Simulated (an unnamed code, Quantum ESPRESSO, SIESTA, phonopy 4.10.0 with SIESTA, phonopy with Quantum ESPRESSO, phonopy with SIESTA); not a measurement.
# BN (P6_3/mmc): converging finite-displacement phonons, part 2 of 3

Aim: how the phonons of BN (P6_3/mmc) from displaced cells move with one setting, and at what cost.

Quantum ESPRESSO 7.5; DFT LDA, scalar-relativistic, plane waves, JTH PAW pseudopotentials (first level; the others are named where they enter).

So far, highest optical zone-centre mode (no LO-TO term) (cm⁻¹): step 5 (from forces to phonons, Quantum ESPRESSO LDA (own cell)) 1387.

The database entry behind the starting cell differs from later determinations by our own check (about 0.3 % short, minor phase), so it need not match the best structure at ambient conditions.

## 7. Force constants by phonopy, cutoff 600 Ry

Level of this step: DFT LDA, numerical atomic orbitals (DZP), PseudoDojo norm-conserving pseudopotentials converted to PSML (phonopy 4.10.0 with SIESTA).

Input file phonons.py:

```python
import numpy as np
import phonopy

ph = phonopy.load('phonopy_disp.yaml', produce_fc=False, is_nac=False)
f = np.load('forces.npy')
ph.forces = f - f.mean(axis=1, keepdims=True)
ph.produce_force_constants()
ph.symmetrize_force_constants()
ph.run_qpoints([[0, 0, 0]])
print('THz', np.round(ph.qpoints.frequencies[0], 3))
ph.set_irreps([0, 0, 0], degeneracy_tolerance=0.05)
ph.show_irreps()
```

On the command line:

```bash
> python phonons.py
```

What it wrote:

```text
THz [-0.    -0.     0.     1.857  1.857  3.622 21.706 23.633 43.471 43.471
 43.483 43.483]

-------------------------------
  Irreducible representations
-------------------------------
q-point: [0. 0. 0.]
Point group: 6/mmm
Point group at q-point: 6/mmm

Original rotation matrices:

     1         2         3         4         5         6
 --------  --------  --------  --------  --------  --------
  1  0  0  -1  0  0   1 -1  0  -1  1  0   0 -1  0   0  1  0
  0  1  0   0 -1  0   1  0  0  -1  0  0   1 -1  0  -1  1  0
  0  0  1   0  0 -1   0  0  1   0  0 -1   0  0  1   0  0 -1

     7         8         9        10        11        12
 --------  --------  --------  --------  --------  --------
[...]
13        14        15        16        17        18
 --------  --------  --------  --------  --------  --------
[...]
19        20        21        22        23        24
[...]
Transformation matrix:

 1.000  0.000  0.000
 0.000  1.000  0.000
 0.000  0.000  1.000

Rotation matrices after transformation matrix:

     E         i        C6        S3        C3        S6
[...]
C2        sgh       C3        S6        C6        S3
[...]
C2''       sgv       C2'       sgd      C2''       sgv
 --------  --------  --------  --------  --------  --------
[...]
C2'       sgd      C2''       sgv       C2'       sgd
 --------  --------  --------  --------  --------  --------
[...]
1  0  0  -1  0  0   1 -1  0  -1  1  0   0 -1  0   0  1  0
  0  0 -1   0  0  1   0  0 -1   0  0  1   0  0 -1   0  0  1

Character table:

  1 (  -0.000): Not found. Try adjusting tolerance value in IRREPS.
    ( 3,   0.0) ( 3, 180.0) ( 2,   0.0) ( 2, 180.0) ( 0,   0.0) ( 0,   0.0)
    ( 1, 180.0) ( 1,   0.0) ( 0,   0.0) ( 0,   0.0) ( 2,   0.0) ( 2, 180.0)
    ( 1, 180.0) ( 1,   0.0) ( 1, 180.0) ( 1,   0.0) ( 1, 180.0) ( 1,   0.0)
[...]
4 (   1.857): E2g
[...]
6 (   3.622): B1g
[...]
7 (  21.706): A2u
[...]
8 (  23.633): B1g
[...]
9 (  43.471): Not found. Try adjusting tolerance value in IRREPS.
[...]
( 0,   0.0) ( 0,   0.0) ( 0,   0.0) ( 0,   0.0) ( 0,   0.0) ( 0,   0.0)
    ( 0,   0.0) ( 0,   0.0) ( 0,   0.0) ( 0,   0.0) ( 0,   0.0) ( 0,   0.0)
```

The highest optical mode goes from 1387 cm⁻¹ in the first run to 1450 cm⁻¹ in the same cell.

## 8. Side by side: Quantum ESPRESSO LDA JTH PAW 50 (own cell) and SIESTA LDA DZP, grid 600 Ry

Modes are matched by rank at each shared wavevector, so modes of unlike symmetry can be paired where their order differs.

Numbers from this step:

```yaml
root_mean_square_difference: 43.61 cm⁻¹
largest_difference: 63.12 cm⁻¹
```

Mode numbers are those of the first run; the acoustic modes at Γ are left out. Frequencies side by side, by row:

```
q (reciprocal lattice)  mode  Quantum ESPRESSO LDA JTH PAW 50 (own cell) (cm⁻¹)  SIESTA LDA DZP, grid 600 Ry (cm⁻¹)
                 0 0 0     4                                              52.33                               61.94
                 0 0 0     5                                              52.33                               61.94
                 0 0 0     6                                              121.2                               120.8
                 0 0 0     7                                              748.6                                 724
                 0 0 0     8                                              810.5                               788.3
                 0 0 0     9                                               1387                                1450
                 0 0 0    10                                               1387                                1450
                 0 0 0    11                                               1387                                1450
                 0 0 0    12                                               1387                                1450
```

The largest difference on the solved modes is 63.1 cm⁻¹, 4.5 % of the first level's highest frequency, between 1387 and 1450 cm⁻¹ as paired by rank.

## 9. Forces on displaced atoms, cutoff 80 Ry

Input file forces.py:

```python
import os
import numpy as np
from ase.io import read, write
from ase.units import Rydberg
from ase.calculators.siesta import Siesta
from ase.calculators.siesta.parameters import Species
from glob import glob

def calculator(label):
    return Siesta(label='siesta', directory=label, command='mpirun -n 4 siesta < PREFIX.fdf > PREFIX.out', xc='PW92', basis_set='DZP',
                  energy_shift=0.005 * Rydberg, mesh_cutoff=80 * Rydberg, spin='non-polarized', pseudo_path=os.path.abspath('pseudo'), symlink_pseudos=True,
                  species=[Species(symbol=e, basis_set='DZP', pseudopotential=e + '.psml') for e in ['B', 'N']],
                  fdf_arguments={'kgrid.MonkhorstPack': ['9 0 0 0.0', '0 9 0 0.0', '0 0 4 0.0'], 'SCF.DM.Tolerance': 1e-6, 'MaxSCFIterations': 200, 'SCF.MustConverge': True,
                                 'ElectronicTemperature': '0.01 eV', 'SCF.Mixer.Weight': 0.2, 'SCF.Mixer.History': 8, 'Diag.ParallelOverK': True})

forces = []
for name in sorted(glob('POSCAR-*')):
    atoms = read(name, format='vasp')
    atoms.calc = calculator(name.replace('POSCAR', 'disp'))
    forces.append(atoms.get_forces())
    print(name, 'energy', round(atoms.get_potential_energy(), 6), 'eV  largest force', round(float(abs(forces[-1]).max()), 5), 'eV/A', flush=True)
np.save('forces.npy', np.array(forces))
```

Input file POSCAR:

```
B  N 
 1.0000000000000000
     2.4876732072089536    0.0000000000000000    0.0000000000000000
    -1.2438366036044768    2.1543881937568634    0.0000000000000000
     0.0000000000000000    0.0000000000000000    6.4313545000000021
 B   N  
   2   2
Direct
  0.3333333333333333  0.6666666666666666  0.2500000000000000
  0.6666666666666666  0.3333333333333333  0.7500000000000000
  0.3333333333333333  0.6666666666666666  0.7500000000000000
  0.6666666666666666  0.3333333333333333  0.2500000000000000
```

Input file displace.py:

```python
import phonopy
from phonopy.interface.calculator import read_crystal_structure, write_supercells_with_displacements

cell, info = read_crystal_structure('POSCAR', interface_mode='vasp')
ph = phonopy.Phonopy(cell, supercell_matrix=[1, 1, 1], primitive_matrix='P')
ph.generate_displacements(distance=0.02)
write_supercells_with_displacements('vasp', ph.supercell, ph.supercells_with_displacements)
ph.save('phonopy_disp.yaml')
print(len(ph.supercells_with_displacements), 'displaced supercells of', len(ph.supercell), 'atoms')
```

On the command line:

```bash
> python displace.py
> python forces.py
```

What it wrote:

```text
POSCAR-001 energy -729.675582 eV  largest force 0.35335 eV/A
POSCAR-002 energy -729.675392 eV  largest force 0.34732 eV/A
```

The largest force component is 0.35 eV/Å.

## 10. Force constants by phonopy, cutoff 80 Ry

phonons.py is that of step 7.

On the command line:

```bash
> python phonons.py
```

What it wrote:

```text
THz [-0.    -0.     0.     5.355  5.533  5.533 22.131 23.999 43.754 43.754
 43.799 43.799]

-------------------------------
  Irreducible representations
-------------------------------
q-point: [0. 0. 0.]
Point group: 6/mmm
Point group at q-point: 6/mmm

Original rotation matrices:

     1         2         3         4         5         6
 --------  --------  --------  --------  --------  --------
  1  0  0  -1  0  0   1 -1  0  -1  1  0   0 -1  0   0  1  0
  0  1  0   0 -1  0   1  0  0  -1  0  0   1 -1  0  -1  1  0
  0  0  1   0  0 -1   0  0  1   0  0 -1   0  0  1   0  0 -1

     7         8         9        10        11        12
 --------  --------  --------  --------  --------  --------
[...]
13        14        15        16        17        18
 --------  --------  --------  --------  --------  --------
[...]
19        20        21        22        23        24
[...]
Transformation matrix:

 1.000  0.000  0.000
 0.000  1.000  0.000
 0.000  0.000  1.000

Rotation matrices after transformation matrix:

     E         i        C6        S3        C3        S6
[...]
C2        sgh       C3        S6        C6        S3
[...]
C2''       sgv       C2'       sgd      C2''       sgv
 --------  --------  --------  --------  --------  --------
[...]
C2'       sgd      C2''       sgv       C2'       sgd
 --------  --------  --------  --------  --------  --------
[...]
1  0  0  -1  0  0   1 -1  0  -1  1  0   0 -1  0   0  1  0
  0  0 -1   0  0  1   0  0 -1   0  0  1   0  0 -1   0  0  1

Character table:

  1 (   0.000): Not found. Try adjusting tolerance value in IRREPS.
    ( 3,   0.0) ( 3, 180.0) ( 2,   0.0) ( 2, 180.0) ( 0,   0.0) ( 0,   0.0)
    ( 1, 180.0) ( 1,   0.0) ( 0,   0.0) ( 0,   0.0) ( 2,   0.0) ( 2, 180.0)
    ( 1, 180.0) ( 1,   0.0) ( 1, 180.0) ( 1,   0.0) ( 1, 180.0) ( 1,   0.0)
[...]
4 (   5.355): B1g
[...]
5 (   5.533): E2g
[...]
7 (  22.131): A2u
[...]
8 (  23.999): B1g
[...]
9 (  43.754): Not found. Try adjusting tolerance value in IRREPS.
[...]
( 0,   0.0) ( 0,   0.0) ( 0,   0.0) ( 0,   0.0) ( 0,   0.0) ( 0,   0.0)
    ( 0,   0.0) ( 0,   0.0) ( 0,   0.0) ( 0,   0.0) ( 0,   0.0) ( 0,   0.0)
```

The highest optical mode goes from 1387 cm⁻¹ in the first run to 1461 cm⁻¹ in the same cell.

## 11. The two compared: Quantum ESPRESSO LDA JTH PAW 50 (own cell) and SIESTA LDA DZP, grid 80 Ry

Modes are paired by rank here, not by symmetry.

Numbers from this step:

| Quantity | Value |
| --- | --- |
| root-mean-square difference | 80.92 cm⁻¹ |
| largest difference | 132.2 cm⁻¹ |

Mode numbers are those of the first run; the acoustic modes at Γ are left out. Frequencies side by side, by row:

```
q (reciprocal lattice)  mode  Quantum ESPRESSO LDA JTH PAW 50 (own cell) (cm⁻¹)  SIESTA LDA DZP, grid 80 Ry (cm⁻¹)
                 0 0 0     4                                              52.33                              178.6
                 0 0 0     5                                              52.33                              184.6
                 0 0 0     6                                              121.2                              184.6
                 0 0 0     7                                              748.6                              738.2
                 0 0 0     8                                              810.5                              800.5
                 0 0 0     9                                               1387                               1459
                 0 0 0    10                                               1387                               1459
                 0 0 0    11                                               1387                               1461
                 0 0 0    12                                               1387                               1461
```

The largest difference on the solved modes is 132.2 cm⁻¹, 9.5 % of the first level's highest frequency, between 52 and 185 cm⁻¹ as paired by rank.

## 12. Forces on displaced atoms, cutoff 150 Ry

forces.py: that of step 9 with these lines changed.

```diff
@@ -10,3 +10,3 @@
     return Siesta(label='siesta', directory=label, command='mpirun -n 4 siesta < PREFIX.fdf > PREFIX.out', xc='PW92', basis_set='DZP',
-                  energy_shift=0.005 * Rydberg, mesh_cutoff=80 * Rydberg, spin='non-polarized', pseudo_path=os.path.abspath('pseudo'), symlink_pseudos=True,
+                  energy_shift=0.005 * Rydberg, mesh_cutoff=150 * Rydberg, spin='non-polarized', pseudo_path=os.path.abspath('pseudo'), symlink_pseudos=True,
                   species=[Species(symbol=e, basis_set='DZP', pseudopotential=e + '.psml') for e in ['B', 'N']],
```

POSCAR is that of step 9.

displace.py is that of step 9.

On the command line:

```bash
> python displace.py
> python forces.py
```

What it wrote:

```text
POSCAR-001 energy -729.665931 eV  largest force 0.34344 eV/A
POSCAR-002 energy -729.665951 eV  largest force 0.34009 eV/A
```

The largest force component is 0.34 eV/Å.

## 13. Force constants by phonopy, cutoff 150 Ry

phonons.py is that of step 10.

On the command line:

```bash
> python phonons.py
```

What it wrote:

```text
THz [-0.     0.     0.     2.394  2.394  3.689 21.712 23.643 43.496 43.496
 43.525 43.525]

-------------------------------
  Irreducible representations
-------------------------------
q-point: [0. 0. 0.]
Point group: 6/mmm
Point group at q-point: 6/mmm

Original rotation matrices:

     1         2         3         4         5         6
 --------  --------  --------  --------  --------  --------
  1  0  0  -1  0  0   1 -1  0  -1  1  0   0 -1  0   0  1  0
  0  1  0   0 -1  0   1  0  0  -1  0  0   1 -1  0  -1  1  0
  0  0  1   0  0 -1   0  0  1   0  0 -1   0  0  1   0  0 -1

     7         8         9        10        11        12
 --------  --------  --------  --------  --------  --------
[...]
13        14        15        16        17        18
 --------  --------  --------  --------  --------  --------
[...]
19        20        21        22        23        24
[...]
Transformation matrix:

 1.000  0.000  0.000
 0.000  1.000  0.000
 0.000  0.000  1.000

Rotation matrices after transformation matrix:

     E         i        C6        S3        C3        S6
[...]
C2        sgh       C3        S6        C6        S3
[...]
C2''       sgv       C2'       sgd      C2''       sgv
 --------  --------  --------  --------  --------  --------
[...]
C2'       sgd      C2''       sgv       C2'       sgd
 --------  --------  --------  --------  --------  --------
[...]
1  0  0  -1  0  0   1 -1  0  -1  1  0   0 -1  0   0  1  0
  0  0 -1   0  0  1   0  0 -1   0  0  1   0  0 -1   0  0  1

Character table:

  1 (  -0.000): Not found. Try adjusting tolerance value in IRREPS.
    ( 3,   0.0) ( 3, 180.0) ( 2,   0.0) ( 2, 180.0) ( 0,   0.0) ( 0,   0.0)
    ( 1, 180.0) ( 1,   0.0) ( 0,   0.0) ( 0,   0.0) ( 2,   0.0) ( 2, 180.0)
    ( 1, 180.0) ( 1,   0.0) ( 1, 180.0) ( 1,   0.0) ( 1, 180.0) ( 1,   0.0)
[...]
4 (   2.394): E2g
[...]
6 (   3.689): B1g
[...]
7 (  21.712): A2u
[...]
8 (  23.643): B1g
[...]
9 (  43.496): Not found. Try adjusting tolerance value in IRREPS.
[...]
( 0,   0.0) ( 0,   0.0) ( 0,   0.0) ( 0,   0.0) ( 0,   0.0) ( 0,   0.0)
    ( 0,   0.0) ( 0,   0.0) ( 0,   0.0) ( 0,   0.0) ( 0,   0.0) ( 0,   0.0)
```

The highest optical mode goes from 1387 cm⁻¹ in the first run to 1452 cm⁻¹ in the same cell.

## 14. Side by side: Quantum ESPRESSO LDA JTH PAW 50 (own cell) and SIESTA LDA DZP, grid 150 Ry

Modes are paired by rank here, not by symmetry.

Worked out from the results:

```
root-mean-square difference : 45.94 cm⁻¹
largest difference          : 64.51 cm⁻¹
```

Mode numbers are those of the first run; the acoustic modes at Γ are left out. Frequencies side by side, by row:

```
q (reciprocal lattice)  mode  Quantum ESPRESSO LDA JTH PAW 50 (own cell) (cm⁻¹)  SIESTA LDA DZP, grid 150 Ry (cm⁻¹)
                 0 0 0     4                                              52.33                               79.86
                 0 0 0     5                                              52.33                               79.86
                 0 0 0     6                                              121.2                               123.1
                 0 0 0     7                                              748.6                               724.2
                 0 0 0     8                                              810.5                               788.6
                 0 0 0     9                                               1387                                1451
                 0 0 0    10                                               1387                                1451
                 0 0 0    11                                               1387                                1452
                 0 0 0    12                                               1387                                1452
```

The largest difference on the solved modes is 64.5 cm⁻¹, 4.7 % of the first level's highest frequency, between 1387 and 1452 cm⁻¹ as paired by rank.

## 15. Displaced cells, cutoff 250 Ry

forces.py: that of step 12 with these lines changed.

```diff
@@ -10,3 +10,3 @@
     return Siesta(label='siesta', directory=label, command='mpirun -n 4 siesta < PREFIX.fdf > PREFIX.out', xc='PW92', basis_set='DZP',
-                  energy_shift=0.005 * Rydberg, mesh_cutoff=150 * Rydberg, spin='non-polarized', pseudo_path=os.path.abspath('pseudo'), symlink_pseudos=True,
+                  energy_shift=0.005 * Rydberg, mesh_cutoff=250 * Rydberg, spin='non-polarized', pseudo_path=os.path.abspath('pseudo'), symlink_pseudos=True,
                   species=[Species(symbol=e, basis_set='DZP', pseudopotential=e + '.psml') for e in ['B', 'N']],
```

POSCAR is that of step 12.

displace.py is that of step 12.

On the command line:

```bash
> python displace.py
> python forces.py
```

What it wrote:

```text
POSCAR-001 energy -729.666304 eV  largest force 0.34194 eV/A
POSCAR-002 energy -729.666303 eV  largest force 0.34188 eV/A
```

The largest force component is 0.34 eV/Å.

## 16. Force constants by phonopy, cutoff 250 Ry

phonons.py is that of step 13.

On the command line:

```bash
> python phonons.py
```

What it wrote:

```text
THz [-0.    -0.    -0.     2.523  2.523  3.615 21.705 23.644 43.5   43.5
 43.515 43.515]

-------------------------------
  Irreducible representations
-------------------------------
q-point: [0. 0. 0.]
Point group: 6/mmm
Point group at q-point: 6/mmm

Original rotation matrices:

     1         2         3         4         5         6
 --------  --------  --------  --------  --------  --------
  1  0  0  -1  0  0   1 -1  0  -1  1  0   0 -1  0   0  1  0
  0  1  0   0 -1  0   1  0  0  -1  0  0   1 -1  0  -1  1  0
  0  0  1   0  0 -1   0  0  1   0  0 -1   0  0  1   0  0 -1

     7         8         9        10        11        12
 --------  --------  --------  --------  --------  --------
[...]
13        14        15        16        17        18
 --------  --------  --------  --------  --------  --------
[...]
19        20        21        22        23        24
[...]
Transformation matrix:

 1.000  0.000  0.000
 0.000  1.000  0.000
 0.000  0.000  1.000

Rotation matrices after transformation matrix:

     E         i        C6        S3        C3        S6
[...]
C2        sgh       C3        S6        C6        S3
[...]
C2''       sgv       C2'       sgd      C2''       sgv
 --------  --------  --------  --------  --------  --------
[...]
C2'       sgd      C2''       sgv       C2'       sgd
 --------  --------  --------  --------  --------  --------
[...]
1  0  0  -1  0  0   1 -1  0  -1  1  0   0 -1  0   0  1  0
  0  0 -1   0  0  1   0  0 -1   0  0  1   0  0 -1   0  0  1

Character table:

  1 (  -0.000): Not found. Try adjusting tolerance value in IRREPS.
    ( 3,   0.0) ( 3, 180.0) ( 2,   0.0) ( 2, 180.0) ( 0,   0.0) ( 0,   0.0)
    ( 1, 180.0) ( 1,   0.0) ( 0,   0.0) ( 0,   0.0) ( 2,   0.0) ( 2, 180.0)
    ( 1, 180.0) ( 1,   0.0) ( 1, 180.0) ( 1,   0.0) ( 1, 180.0) ( 1,   0.0)
[...]
4 (   2.523): E2g
[...]
6 (   3.615): B1g
[...]
7 (  21.705): A2u
[...]
8 (  23.644): B1g
[...]
9 (  43.500): Not found. Try adjusting tolerance value in IRREPS.
[...]
( 0,   0.0) ( 0,   0.0) ( 0,   0.0) ( 0,   0.0) ( 0,   0.0) ( 0,   0.0)
    ( 0,   0.0) ( 0,   0.0) ( 0,   0.0) ( 0,   0.0) ( 0,   0.0) ( 0,   0.0)
```

The highest optical mode goes from 1387 cm⁻¹ in the first run to 1452 cm⁻¹ in the same cell.

## 17. The two compared: Quantum ESPRESSO LDA JTH PAW 50 (own cell) and SIESTA LDA DZP, grid 250 Ry

Modes are paired by rank here, not by symmetry.

Worked out from the results:

| Quantity | Value |
| --- | --- |
| root-mean-square difference | 46.51 cm⁻¹ |
| largest difference | 64.2 cm⁻¹ |

Mode numbers are those of the first run; the acoustic modes at Γ are left out. Frequencies side by side, by row:

```
q (reciprocal lattice)  mode  Quantum ESPRESSO LDA JTH PAW 50 (own cell) (cm⁻¹)  SIESTA LDA DZP, grid 250 Ry (cm⁻¹)
                 0 0 0     4                                              52.33                               84.17
                 0 0 0     5                                              52.33                               84.17
                 0 0 0     6                                              121.2                               120.6
                 0 0 0     7                                              748.6                                 724
                 0 0 0     8                                              810.5                               788.7
                 0 0 0     9                                               1387                                1451
                 0 0 0    10                                               1387                                1451
                 0 0 0    11                                               1387                                1452
                 0 0 0    12                                               1387                                1452
```

The largest difference on the solved modes is 64.2 cm⁻¹, 4.6 % of the first level's highest frequency, between 1387 and 1452 cm⁻¹ as paired by rank.

(Continued in part 3 of 3.)

[Host names and launcher messages were left out of these logs when they were recorded.]

[Logs are printed without paths, hosts, clocks, repeated set-up lines and the standing remarks that a program may print on its own settings, such as how far it seeks lower states.]

[Hosts, paths, dates, database ids (printed as entryN), source tags and the programs' standing remarks are cut or masked in the printed files.]
